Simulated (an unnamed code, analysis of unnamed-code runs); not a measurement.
# Charge state −1 of O_i (8-fold void) in Al2O3 (R-3c)

One charge state (−1) of a self-interstitial in Al2O3 (R-3c), run in a cell of 80 host atoms with 1 O put in.

Method: plane-wave PAW DFT, PBE; relaxation and single points of a defect supercell at fixed charge in a uniform background, in the unnamed code.

### 1. Set-up

The cell holds 81 atoms: 32 Al and 49 O. Its edges and angles: a = 10.361 Å, b = 10.361 Å, c = 10.361 Å, α = 55.3°, β = 55.3°, γ = 55.3°. It derives from Al2O3 (space group R-3c). Nearest the centre at fractional (0.495, 0.496, 0.009): O81 at 0.00 Å, Al63 at 1.94 Å, Al12 at 1.94 Å, O47 at 1.94 Å, O10 at 1.94 Å, O28 at 2.00 Å, O59 at 2.00 Å, O75 at 2.05 Å. The cell carries charge −1.

Screening for the image-charge correction: ε∞ = (3.29, 3.29, 3.26), ε0 = (9.66, 9.66, 11.75), from a response run on this crystal (DFPT, PBEsol) at that run's own cell.

The cell's shortest repeat is 9.6 Å.

The run is spin-polarised, with the moment locked to 1 μB.

### 2. Relaxation, PBE

Each atom starts 0.05 Å or so off its site in a random direction. Forces are taken at the zone centre alone. The cell holds 1 electron more than the neutral one, with a uniform background that keeps it neutral on the whole. The electron count is odd, so at least one spin is unpaired; this run locks the moment at 1 μB.

qm1_M1.relax_smeared/input.yaml reads:

```yaml
crystal:
  lattice:
    - [4.80788353, 2.77583285, 8.7484142]
    - [-4.80788353, 2.77583285, 8.7484142]
    - [0.0, -5.5516657, 8.7484142]
  atoms:
    - { symbol: Al, position: [0.32394385, 0.32394385, 0.32394385] }
    - { symbol: Al, position: [0.42605615, 0.42605615, 0.42605615] }
    - { symbol: Al, position: [0.07394385, 0.07394385, 0.07394385] }
    - { symbol: Al, position: [0.17605615, 0.17605615, 0.17605615] }
    - { symbol: O, position: [0.22192543, 0.02807457, 0.375] }
    - { symbol: O, position: [0.47192543, 0.125, 0.27807457] }
    - { symbol: O, position: [0.02807457, 0.375, 0.22192543] }
    - { symbol: O, position: [0.375, 0.22192543, 0.02807457] }
    - { symbol: O, position: [0.125, 0.27807457, 0.47192543] }
    - { symbol: O, position: [0.27807457, 0.47192543, 0.125] }
    - { symbol: Al, position: [0.32394385, 0.32394385, 0.82394385] }
    - { symbol: Al, position: [0.42605615, 0.42605615, 0.92605615] }
    - { symbol: Al, position: [0.07394385, 0.07394385, 0.57394385] }
    - { symbol: Al, position: [0.17605615, 0.17605615, 0.67605615] }
    - { symbol: O, position: [0.22192543, 0.02807457, 0.875] }
    - { symbol: O, position: [0.47192543, 0.125, 0.77807457] }
    - { symbol: O, position: [0.02807457, 0.375, 0.72192543] }
    - { symbol: O, position: [0.375, 0.22192543, 0.52807457] }
    - { symbol: O, position: [0.125, 0.27807457, 0.97192543] }
    - { symbol: O, position: [0.27807457, 0.47192543, 0.625] }
    - { symbol: Al, position: [0.32394385, 0.82394385, 0.32394385] }
    - { symbol: Al, position: [0.42605615, 0.92605615, 0.42605615] }
    - { symbol: Al, position: [0.07394385, 0.57394385, 0.07394385] }
    - { symbol: Al, position: [0.17605615, 0.67605615, 0.17605615] }
    - { symbol: O, position: [0.22192543, 0.52807457, 0.375] }
    - { symbol: O, position: [0.47192543, 0.625, 0.27807457] }
    - { symbol: O, position: [0.02807457, 0.875, 0.22192543] }
    - { symbol: O, position: [0.375, 0.72192543, 0.02807457] }
    - { symbol: O, position: [0.125, 0.77807457, 0.47192543] }
    - { symbol: O, position: [0.27807457, 0.97192543, 0.125] }
    - { symbol: Al, position: [0.32394385, 0.82394385, 0.82394385] }
    - { symbol: Al, position: [0.42605615, 0.92605615, 0.92605615] }
    - { symbol: Al, position: [0.07394385, 0.57394385, 0.57394385] }
    - { symbol: Al, position: [0.17605615, 0.67605615, 0.67605615] }
    - { symbol: O, position: [0.22192543, 0.52807457, 0.875] }
    - { symbol: O, position: [0.47192543, 0.625, 0.77807457] }
    - { symbol: O, position: [0.02807457, 0.875, 0.72192543] }
    - { symbol: O, position: [0.375, 0.72192543, 0.52807457] }
    - { symbol: O, position: [0.125, 0.77807457, 0.97192543] }
    - { symbol: O, position: [0.27807457, 0.97192543, 0.625] }
    - { symbol: Al, position: [0.82394385, 0.32394385, 0.32394385] }
    - { symbol: Al, position: [0.92605615, 0.42605615, 0.42605615] }
    - { symbol: Al, position: [0.57394385, 0.07394385, 0.07394385] }
    - { symbol: Al, position: [0.67605615, 0.17605615, 0.17605615] }
    - { symbol: O, position: [0.72192543, 0.02807457, 0.375] }
    - { symbol: O, position: [0.97192543, 0.125, 0.27807457] }
    - { symbol: O, position: [0.52807457, 0.375, 0.22192543] }
    - { symbol: O, position: [0.875, 0.22192543, 0.02807457] }
    - { symbol: O, position: [0.625, 0.27807457, 0.47192543] }
    - { symbol: O, position: [0.77807457, 0.47192543, 0.125] }
    - { symbol: Al, position: [0.82394385, 0.32394385, 0.82394385] }
    - { symbol: Al, position: [0.92605615, 0.42605615, 0.92605615] }
    - { symbol: Al, position: [0.57394385, 0.07394385, 0.57394385] }
    - { symbol: Al, position: [0.67605615, 0.17605615, 0.67605615] }
    - { symbol: O, position: [0.72192543, 0.02807457, 0.875] }
    - { symbol: O, position: [0.97192543, 0.125, 0.77807457] }
    - { symbol: O, position: [0.52807457, 0.375, 0.72192543] }
    - { symbol: O, position: [0.875, 0.22192543, 0.52807457] }
    - { symbol: O, position: [0.625, 0.27807457, 0.97192543] }
    - { symbol: O, position: [0.77807457, 0.47192543, 0.625] }
    - { symbol: Al, position: [0.82394385, 0.82394385, 0.32394385] }
    - { symbol: Al, position: [0.92605615, 0.92605615, 0.42605615] }
    - { symbol: Al, position: [0.57394385, 0.57394385, 0.07394385] }
    - { symbol: Al, position: [0.67605615, 0.67605615, 0.17605615] }
    - { symbol: O, position: [0.72192543, 0.52807457, 0.375] }
    - { symbol: O, position: [0.97192543, 0.625, 0.27807457] }
    - { symbol: O, position: [0.52807457, 0.875, 0.22192543] }
    - { symbol: O, position: [0.875, 0.72192543, 0.02807457] }
    - { symbol: O, position: [0.625, 0.77807457, 0.47192543] }
    - { symbol: O, position: [0.77807457, 0.97192543, 0.125] }
    - { symbol: Al, position: [0.82394385, 0.82394385, 0.82394385] }
    - { symbol: Al, position: [0.92605615, 0.92605615, 0.92605615] }
    - { symbol: Al, position: [0.57394385, 0.57394385, 0.57394385] }
    - { symbol: Al, position: [0.67605615, 0.67605615, 0.67605615] }
    - { symbol: O, position: [0.72192543, 0.52807457, 0.875] }
    - { symbol: O, position: [0.97192543, 0.625, 0.77807457] }
    - { symbol: O, position: [0.52807457, 0.875, 0.72192543] }
    - { symbol: O, position: [0.875, 0.72192543, 0.52807457] }
    - { symbol: O, position: [0.625, 0.77807457, 0.97192543] }
    - { symbol: O, position: [0.77807457, 0.97192543, 0.625] }
    - { symbol: O, position: [0.494839, 0.495925, 0.009237] }
  host:
    repeats: [2, 2, 2]
    atoms:
      - { symbol: Al, position: [0.64788771, 0.64788771, 0.64788771] }
      - { symbol: Al, position: [0.85211229, 0.85211229, 0.85211229] }
      # ... 8 more atoms of the perfect host
total_charge: -1
basis:
  ecutwfc: 420
  xc_grid: 2
hamiltonian:
  xc: pbe
  pseudopotentials: { kind: paw, paw: { folder: soft_1 } }
kpoints:
  mp_grid: { grid: [1, 1, 1] }
magnetization:
  spin_polarized: true
  initial_magnetization: 1
  spin_locking: { lock_magnetization: hard }
scf:
  occupations: { method: fermi_dirac, width: 0.01 }
  max_iter: 60
output:
  forces: true
  charged_corrections:
    epsilon: [3.29, 3.29, 3.26]
    static_epsilon: [9.66, 9.66, 11.75]
    defect_position: [0.494839, 0.495925, 0.009237]
relax:
  f_tol: 0.01
  max_steps: 80
  random_displacement: { amplitude: 0.05, seed: 7954 }
checkpoint:
  write: "../qm1_M1.relax_smeared.run"
  compress: false
  write_wavefunctions: true
  write_every: 100000
```

Command:

```
> dft run input.yaml --threads 4 --pin off --max-ram 7536MiB --backend cpu --events-out ev --progress --plain --runs-dir out
```

Numbers of over 12 decimals in the logs are rounded to 6 here.

Output:

```text
[... repeated set-up lines and file paths are left out, and long positions are rounded to six places ...]
Engine: dft, aarch64-unknown-linux-gnu
Pseudopotentials: kind: paw
Pseudopotential: Al, paw, valence charge 3, recommended cutoff 420 eV (normal), soft_1/Al.paw
Pseudopotential: O, paw, valence charge 6, recommended cutoff 420 eV (normal), soft_1/O.paw
Functional definition: PBE
  parameter kappa = 0.804
  parameter beta = 0.066725
  exchange = pbe_x(kappa = kappa, mu = beta*pi^2/3)
  correlation = pbe_c(beta = beta)
Crystal: 81 atoms, lattice volume = 700.532 Å³
Basis set: ecut = 420 eV, 13721 PW (Γ), exchange–correlation on 144×144×144 points (8 copies of the dense FFT grid, shifted against one another)
Bands: 277, of which v1, the nominal top of the filled ones, is band 196 counted from 1 (195 counted from 0)
Symmetry: 1 space group operations
k-points: 1
Non-local potential: Al, projectors of the file, l = 0: 2, l = 1: 2, l = 2: 1
Non-local potential: O, projectors of the file, l = 0: 2, l = 1: 2, l = 2: 1
PAW form: soft (Blöchl's): semilocal exchange-correlation on the pseudo side does not see the compensation charge
PAW one-centre angular grid: Al, 110 points (default); XC on 64 Gauss nodes
PAW one-centre angular grid: O, 110 points (default); XC on 64 Gauss nodes
Initial density: superposition of atomic densities (chi_scale 0.1, normalization cell, long waves kept (reshape's long-wave potential 0.18 eV rms))
Starting moments: Σ|m| = 1 μB on 81 of 81 sites
Initial wavefunctions: pseudopotential atomic-orbital guess
Functional: x = pbe(κ = 0.804, μ = 0.219515), c = pbe(β = 0.066725)
SCF iter   1: F=—  HF=-45127.475913 eV  |F-HF|=—  |Δ(HF+E_count)|=         —  Δρ=6.40e-2 (↑6.40e-2 ↓6.37e-2)  dr2=1.04e2  dr2_m=8.88e-1  M=1.000 μB ∫|m|=1.026 μB  β_m=0.30  ethr=3.10e-3  ⟨swp⟩=6.0  Hψ=2346  notcnv=0  defer=82
preconditioner: auto → Resta (q_TF=auto, 2.476 Å⁻¹)  ε∞=3.4  [insulator: Δε(μ)=0.127 eV  Ē_g=17.961 eV  σ=0.010 eV  W_gap=1.00  n_scr=174 (ndim 8)  ℏωp=27.7 eV  f_vac=0.000  D(μ)=0.35/eV (n_scr^D=0)  ε∞_Penn≈3.4]
spin=Collinear: Resta preconditioning applied to the charge; magnetization (m = ρ↑ − ρ↓) channel mixes plain (no charge-response kernel on spin).
SCF iter   2: F=—  HF=-45106.300994 eV  |F-HF|=—  |Δ(HF+E_count)|=    2.12e1  Δρ=3.13e-2 (↑3.10e-2 ↓3.13e-2)  dr2=2.53e1  dr2_m=4.62e-1  M=1.000 μB ∫|m|=1.030 μB  β_m=0.43  ethr=3.10e-3  ⟨swp⟩=2.0  Hψ=1010  notcnv=0  defer=154
SCF iter   3: F=—  HF=-45100.762360 eV  |F-HF|=—  |Δ(HF+E_count)|=    5.54e0  Δρ=1.36e-2 (↑1.30e-2 ↓1.36e-2)  dr2=2.32e0  dr2_m=8.80e-2  M=1.000 μB ∫|m|=1.105 μB  β_m=0.70  ethr=3.10e-3  ⟨swp⟩=3.5  Hψ=799  notcnv=0  defer=154
SCF iter   4: F=—  HF=-45100.743508 eV  |F-HF|=—  |Δ(HF+E_count)|=   1.89e-2  Δρ=1.82e-3 (↑1.82e-3 ↓1.80e-3)  dr2=5.66e-2  dr2_m=1.25e-3  M=1.000 μB ∫|m|=1.108 μB  β_m=0.64  ethr=5.93e-4  ⟨swp⟩=2.5  Hψ=989  notcnv=0  defer=154
SCF iter   5: F=—  HF=-45100.744032 eV  |F-HF|=—  |Δ(HF+E_count)|=   5.23e-4  Δρ=6.40e-4 (↑5.09e-4 ↓6.40e-4)  dr2=4.81e-3  dr2_m=1.97e-4  M=1.000 μB ∫|m|=1.102 μB  β_m=0.70  ethr=1.45e-5  ⟨swp⟩=2.5  Hψ=832  notcnv=0  defer=154
SCF iter   6: F=—  HF=-45100.748516 eV  |F-HF|=—  |Δ(HF+E_count)|=   4.48e-3  Δρ=2.63e-4 (↑2.03e-4 ↓2.63e-4)  dr2=7.81e-4  dr2_m=6.69e-5  M=1.000 μB ∫|m|=1.095 μB  β_m=0.85  ethr=1.23e-6  ⟨swp⟩=2.0  Hψ=870  notcnv=0  defer=154
SCF iter   7: F=—  HF=-45100.750202 eV  |F-HF|=—  |Δ(HF+E_count)|=   1.69e-3  Δρ=1.17e-4 (↑1.12e-4 ↓1.17e-4)  dr2=2.59e-4  dr2_m=5.12e-6  M=1.000 μB ∫|m|=1.094 μB  β_m=0.76  ethr=2.00e-7  ⟨swp⟩=2.0  Hψ=800  notcnv=0  defer=154
SCF iter   8: F=—  HF=-45100.750200 eV  |F-HF|=—  |Δ(HF+E_count)|=   2.69e-6  Δρ=9.25e-5 (↑2.83e-5 ↓9.25e-5)  dr2=3.98e-5  dr2_m=1.38e-5  M=1.000 μB ∫|m|=1.094 μB  β_m=0.88  ethr=6.63e-8  ⟨swp⟩=2.0  Hψ=780  notcnv=0  defer=154
SCF iter   9: F=—  HF=-45100.750217 eV  |F-HF|=—  |Δ(HF+E_count)|=   1.70e-5  Δρ=6.50e-5 (↑1.56e-5 ↓6.50e-5)  dr2=1.34e-5  dr2_m=7.43e-6  M=1.000 μB ∫|m|=1.095 μB  β_m=0.94  ethr=1.02e-8  ⟨swp⟩=2.5  Hψ=749  notcnv=0  defer=154
SCF iter  10: F=—  HF=-45100.750232 eV  |F-HF|=—  |Δ(HF+E_count)|=   1.55e-5  Δρ=6.29e-5 (↑3.00e-5 ↓6.29e-5)  dr2=2.76e-5  dr2_m=4.89e-6  M=1.000 μB ∫|m|=1.095 μB  β_m=0.84  ethr=3.42e-9  ⟨swp⟩=3.0  Hψ=947  notcnv=0  defer=154
SCF iter  11: F=—  HF=-45100.750235 eV  |F-HF|=—  |Δ(HF+E_count)|=   2.79e-6  Δρ=1.94e-5 (↑8.90e-6 ↓1.94e-5)  dr2=2.24e-6  dr2_m=5.62e-7  M=1.000 μB ∫|m|=1.095 μB  β_m=0.92  ethr=6.39e-10  ⟨swp⟩=2.0  Hψ=1853  notcnv=0
SCF iter  12: F=-45100.750237 eV  HF=-45100.750237 eV  |F-HF|=5.60e-7  |Δ(HF+E_count)|=   2.15e-6  Δρ=7.23e-6 (↑6.46e-6 ↓7.23e-6)  dr2=7.73e-7  dr2_m=2.73e-8  M=1.000 μB ∫|m|=1.095 μB  ethr=5.74e-10  ⟨swp⟩=4.0  Hψ=1639  notcnv=0
SCF 1 converged in 12 iterations: F = -45100.750237 eV  dr2 = 7.73e-7
  greatest PAW one-centre occupation: 0.901 electrons in one spin orbital (limit 2), on the O atom at site 80 (counted from 0), in its partial waves of l = 0
relax step   1: F+E_penalty+E_count = -45100.75023668 eV  Δ(F+E_penalty+E_count) = +0.000e0 eV  max|allowed force component| = 5.811e0 eV/Å  Δτ_max = 0.0000 Å  (12 SCF iters, dr2 threshold 2.50e-6 eV, accepted)
[... the SCF cycles and remarks between the steps are left out from here to the last step ...]
relax step   2: F+E_penalty+E_count = -45105.24204429 eV  Δ(F+E_penalty+E_count) = -4.492e0 eV  max|allowed force component| = 2.478e0 eV/Å  Δτ_max = 0.1960 Å  (7 SCF iters, dr2 threshold 1.00e-4 eV, accepted)
relax step   3: F+E_penalty+E_count = -45106.62151749 eV  Δ(F+E_penalty+E_count) = -1.379e0 eV  max|allowed force component| = 1.250e0 eV/Å  Δτ_max = 0.1874 Å  (7 SCF iters, dr2 threshold 1.00e-4 eV, accepted)
relax step   4: F+E_penalty+E_count = -45106.65878773 eV  Δ(F+E_penalty+E_count) = -3.727e-2 eV  max|allowed force component| = 1.595e0 eV/Å  Δτ_max = 0.2000 Å  (6 SCF iters, dr2 threshold 1.00e-4 eV, accepted)
relax step   5: F+E_penalty+E_count = -45106.75564892 eV  Δ(F+E_penalty+E_count) = -9.686e-2 eV  max|allowed force component| = 9.062e-1 eV/Å  Δτ_max = 0.2000 Å  (7 SCF iters, dr2 threshold 1.00e-4 eV, accepted)
relax step   6: F+E_penalty+E_count = -45106.80089846 eV  Δ(F+E_penalty+E_count) = -4.525e-2 eV  max|allowed force component| = 1.188e-1 eV/Å  Δτ_max = 0.0609 Å  (5 SCF iters, dr2 threshold 1.00e-4 eV, accepted)
relax step   7: F+E_penalty+E_count = -45106.80444461 eV  Δ(F+E_penalty+E_count) = -3.546e-3 eV  max|allowed force component| = 8.504e-2 eV/Å  Δτ_max = 0.0143 Å  (6 SCF iters, dr2 threshold 8.81e-7 eV, accepted)
[...]
relax step  15: F+E_penalty+E_count = -45107.02499033 eV  Δ(F+E_penalty+E_count) = -1.012e-1 eV  max|allowed force component| = 8.111e-1 eV/Å  Δτ_max = 0.1966 Å  (6 SCF iters, dr2 threshold 1.00e-4 eV, accepted)
relax step  16: F+E_penalty+E_count = -45106.94150494 eV  Δ(F+E_penalty+E_count) = +8.349e-2 eV  max|allowed force component| = 2.324e0 eV/Å  Δτ_max = 0.1936 Å  (6 SCF iters, dr2 threshold 1.00e-4 eV, rejected (line search))
relax step  17: F+E_penalty+E_count = -45107.18139970 eV  Δ(F+E_penalty+E_count) = -1.564e-1 eV  max|allowed force component| = 5.499e-1 eV/Å  Δτ_max = 0.0968 Å  (9 SCF iters, accepted)
relax step  18: F+E_penalty+E_count = -45107.29571210 eV  Δ(F+E_penalty+E_count) = -1.143e-1 eV  max|allowed force component| = 3.023e-1 eV/Å  Δτ_max = 0.0980 Å  (6 SCF iters, dr2 threshold 1.00e-4 eV, accepted)
relax step  19: F+E_penalty+E_count = -45107.36548016 eV  Δ(F+E_penalty+E_count) = -6.977e-2 eV  max|allowed force component| = 2.876e-1 eV/Å  Δτ_max = 0.1500 Å  (7 SCF iters, dr2 threshold 2.76e-5 eV, accepted)
relax step  20: F+E_penalty+E_count = -45107.36883131 eV  Δ(F+E_penalty+E_count) = -3.351e-3 eV  max|allowed force component| = 5.329e-1 eV/Å  Δτ_max = 0.1953 Å  (7 SCF iters, dr2 threshold 2.50e-5 eV, accepted)
relax step  21: F+E_penalty+E_count = -45107.40839284 eV  Δ(F+E_penalty+E_count) = -3.956e-2 eV  max|allowed force component| = 7.507e-2 eV/Å  Δτ_max = 0.0635 Å  (5 SCF iters, dr2 threshold 1.00e-4 eV, accepted)
relax step  22: F+E_penalty+E_count = -45107.40979338 eV  Δ(F+E_penalty+E_count) = -1.401e-3 eV  max|allowed force component| = 1.172e-2 eV/Å  Δτ_max = 0.0121 Å  (6 SCF iters, dr2 threshold 3.52e-7 eV, accepted)
SCF iter   1: F=—  HF=-45107.409285 eV  |F-HF|=—  |Δ(HF+E_count)|=         —  Δρ=4.06e-5 (↑2.92e-5 ↓4.06e-5)  dr2=1.95e-5  dr2_m=3.13e-6  M=1.000 μB ∫|m|=1.104 μB  β_m=0.30  ethr=7.73e-8  ⟨swp⟩=4.0  Hψ=1292  notcnv=0  defer=155
SCF iter   2: F=—  HF=-45107.409824 eV  |F-HF|=—  |Δ(HF+E_count)|=   5.39e-4  Δρ=2.74e-5 (↑2.12e-5 ↓2.74e-5)  dr2=9.33e-6  dr2_m=1.60e-6  M=1.000 μB ∫|m|=1.104 μB  β_m=0.61  ethr=5.00e-9  ⟨swp⟩=1.5  Hψ=639  notcnv=0  defer=155
SCF iter   3: F=—  HF=-45107.409823 eV  |F-HF|=—  |Δ(HF+E_count)|=   1.03e-6  Δρ=1.20e-5 (↑5.22e-6 ↓1.20e-5)  dr2=1.50e-6  dr2_m=1.66e-7  M=1.000 μB ∫|m|=1.104 μB  β_m=0.55  ethr=2.39e-9  ⟨swp⟩=2.0  Hψ=788  notcnv=0  defer=155
iter 4 did not close the SCF: its close was put off for a magnetic moment that had not settled (scf_convergence_deferred on its scf_iter line)
SCF iter   4: F=-45107.409823 eV  HF=-45107.409823 eV  |F-HF|=1.36e-8  |Δ(HF+E_count)|=   1.99e-7  Δρ=2.42e-6 (↑2.42e-6 ↓2.12e-6)  dr2=7.36e-8  dr2_m=6.93e-9  M=1.000 μB ∫|m|=1.104 μB  β_m=0.70  ethr=2.56e-11  ⟨swp⟩=3.0  Hψ=1745  notcnv=0
SCF iter   5: F=-45107.409823 eV  HF=-45107.409823 eV  |F-HF|=1.19e-8  |Δ(HF+E_count)|=   3.22e-9  Δρ=1.17e-6 (↑7.73e-7 ↓1.17e-6)  dr2=1.88e-8  dr2_m=1.33e-9  M=1.000 μB ∫|m|=1.104 μB  ethr=1.88e-11  ⟨swp⟩=1.5  Hψ=1352  notcnv=0
SCF 23 converged in 5 iterations: F = -45107.409823 eV  dr2 = 1.88e-8
relax step  23: F+E_penalty+E_count = -45107.40982268 eV  Δ(F+E_penalty+E_count) = -2.930e-5 eV  max|allowed force component| = 5.983e-3 eV/Å  Δτ_max = 0.0013 Å  (5 SCF iters, accepted)
NSCF: frozen V_eff on 1 k-points
the band table was solved once a step of the walk had ended and its energy, with any forces and stress, was formed, with the checks that follow a solve (2670 applications of the Hamiltonian). They found nothing against the state; [...]
SCF converged after 5 iterations
Magnetization: 1.0000 μB (196.0000 up, 195.0000 down)
Absolute magnetization: 1.1052 μB (∫|ρ↑−ρ↓|, with the PAW one-centre terms)
Spin contamination: 0.0029 ħ² per cell (⟨S²⟩ above its minimum at these occupations)
Per-site moments (μB) at R_I (Å): [(-0.000112628, 0.771917), (0.00159173, 0.757326), (-5.48107168212224e-5, 0.769901), [... 78 left out ...]
Free energy (F): -45107.409823 eV
Harris-Foulkes:  -45107.409823 eV  (|F-HF|=1.19e-8)
Internal energy: -45107.409823 eV  (E = F + TS)
E sigma→0 (E₀):  -45107.409823 eV
Fermi energy:    10.161112 (↑ 11.405966, ↓ 9.561808) eV
--- Per-component energies (eV) ---
  E_band       = 481.669374
  E_kinetic    = 9291.925813
  E_local      = -16153.656297  (includes V_loc(G=0)·N_el)
  E_nonlocal   = 2859.972608
  E_hartree    = 6148.951527
  E_xc         = -4811.275000
  E_vxc        = -5542.635295  (∫ρ·V_xc dr)
  E_paw        = -23023.332912  (= ΣΔE_a)
  E_vpaw       = -2271.878415  (= ΣTr[D̂ρ^β])
  E_aug_tail   = 0.038707  (compensation charges beyond the density's cutoff)
  E_ewald      = -19420.034268
  E_smearing   = -0.000000  (= −TS)
  E_closure    = -0.000000  (closes the sum)
  E_deformation_potential = -18.280381  (in the stress; not in F)
  Σ components = -45107.409823   (vs F -45107.409823, Δ=0.00e0)
--- Forces (eV/Å), atoms counted from 1 ---
  atom   1  Al     0.00066087     0.00168667    -0.00019024
  atom   2  Al    -0.00009886     0.00000056    -0.00073899
  [... 7 atoms left out ...]
  atom  10  O     -0.00097813    -0.00015293    -0.00050815
  [... 1 atom left out ...]
  atom  12  Al     0.00339030    -0.00017206     0.00274226
  [... 15 atoms left out ...]
  atom  28  O     -0.00016454     0.00022868     0.00000197
  [... 7 atoms left out ...]
  atom  36  O     -0.00042224     0.00066368    -0.00038959
  [... 10 atoms left out ...]
  atom  47  O     -0.00081813    -0.00215161     0.00269585
  [... 11 atoms left out ...]
  atom  59  O      0.00250267     0.00158633    -0.00598327
  [... 3 atoms left out ...]
  atom  63  Al     0.00146698    -0.00052567    -0.00306892
  [... 11 atoms left out ...]
  atom  75  O      0.00055591     0.00106907     0.00126346
  [... 5 atoms left out ...]
  atom  81  O     -0.00311416    -0.00051754     0.00398857
  max |Σ_I F_I| component: 1.30e-5 eV/Å
--- Charged-cell corrections in eV (Makov–Payne, q = -1.000 e, ε = [9.660, 9.660, 11.750]) ---
  F (periodic)     = -45107.409823  (uncorrected; the corrections below are reported, never added to it)
  E_corr1          = +0.227064  (monopole, q²α_M/2ε̄L, of the cell on which ε is isotropic)
  F Makov-Payne    = -45107.182759  (F + E_corr1; no measured alignment; for a localised charge, not one spread in a band: unchecked)
  no potential alignment in this run, which stands beside a crystal: run the host's input off dft write-host-input, and read the two finished runs by dft place-levels (neither reads a slab, a wire or a sheet, whose cell leaves a vacuum)
--- Band table (eV) ---
  k-point 0 ↑: bands = ["-11.6790", "-10.9940", "-10.6752", "-10.6011", [... 269 left out ...] "20.3822", "20.4061", "20.4293", "20.5358"]
  k-point 0 ↓: bands = ["-11.6064", "-10.6926", "-10.6443", "-10.5907", [... 269 left out ...] "20.3912", "20.4120", "20.4300", "20.5380"]
--- Relaxed structure (23 steps of the walk, 21 accepted, 0 SCFs on fresh bases) ---
  F+E_penalty+E_count = -45107.40982268 eV   max|allowed force component| = 5.983e-3 eV/Å
  atoms:
    - { symbol: Al, position: [0.321246, 0.328036, 0.328495] }
    - { symbol: Al, position: [0.424767, 0.429528, 0.433447] }
    [... 7 atoms left out ...]
    - { symbol: O, position: [0.269114, 0.474462, 0.131717] }
    [... 1 atom left out ...]
    - { symbol: Al, position: [0.433609, 0.423397, 0.931263] }
    [... 15 atoms left out ...]
    - { symbol: O, position: [0.374053, 0.720410, 0.030660] }
    [... 7 atoms left out ...]
    - { symbol: O, position: [0.470943, 0.628421, 0.775406] }
    [... 10 atoms left out ...]
    - { symbol: O, position: [0.522588, 0.376995, 0.247468] }
    [... 11 atoms left out ...]
    - { symbol: O, position: [0.659685, 0.238951, 0.889534] }
    [... 3 atoms left out ...]
    - { symbol: Al, position: [0.574008, 0.571657, 0.074578] }
    [... 11 atoms left out ...]
    - { symbol: O, position: [0.731734, 0.547129, 0.865539] }
    [... 5 atoms left out ...]
    - { symbol: O, position: [0.588078, 0.363482, 0.014085] }
```

It took 3.9 min on 4 threads of Arm Neoverse V1, shared host; peak memory 1.5 GiB; 15 min of CPU time.

[end of part 1 of 2]

[Logs are printed without paths, hosts, clocks, repeated set-up lines and the standing remarks that a program may print on its own settings, such as how far it seeks lower states.]

[Hosts, paths, dates, database ids (printed as entryN), source tags and the programs' standing remarks are cut or masked in the printed files.]

[A defect's name tells the site on which it was built; relaxed atoms can leave that site.]

[For some hosts the program warned that the k-mesh of the response run may be too coarse for force constants and the static dielectric constant; such warnings are not shown here.]
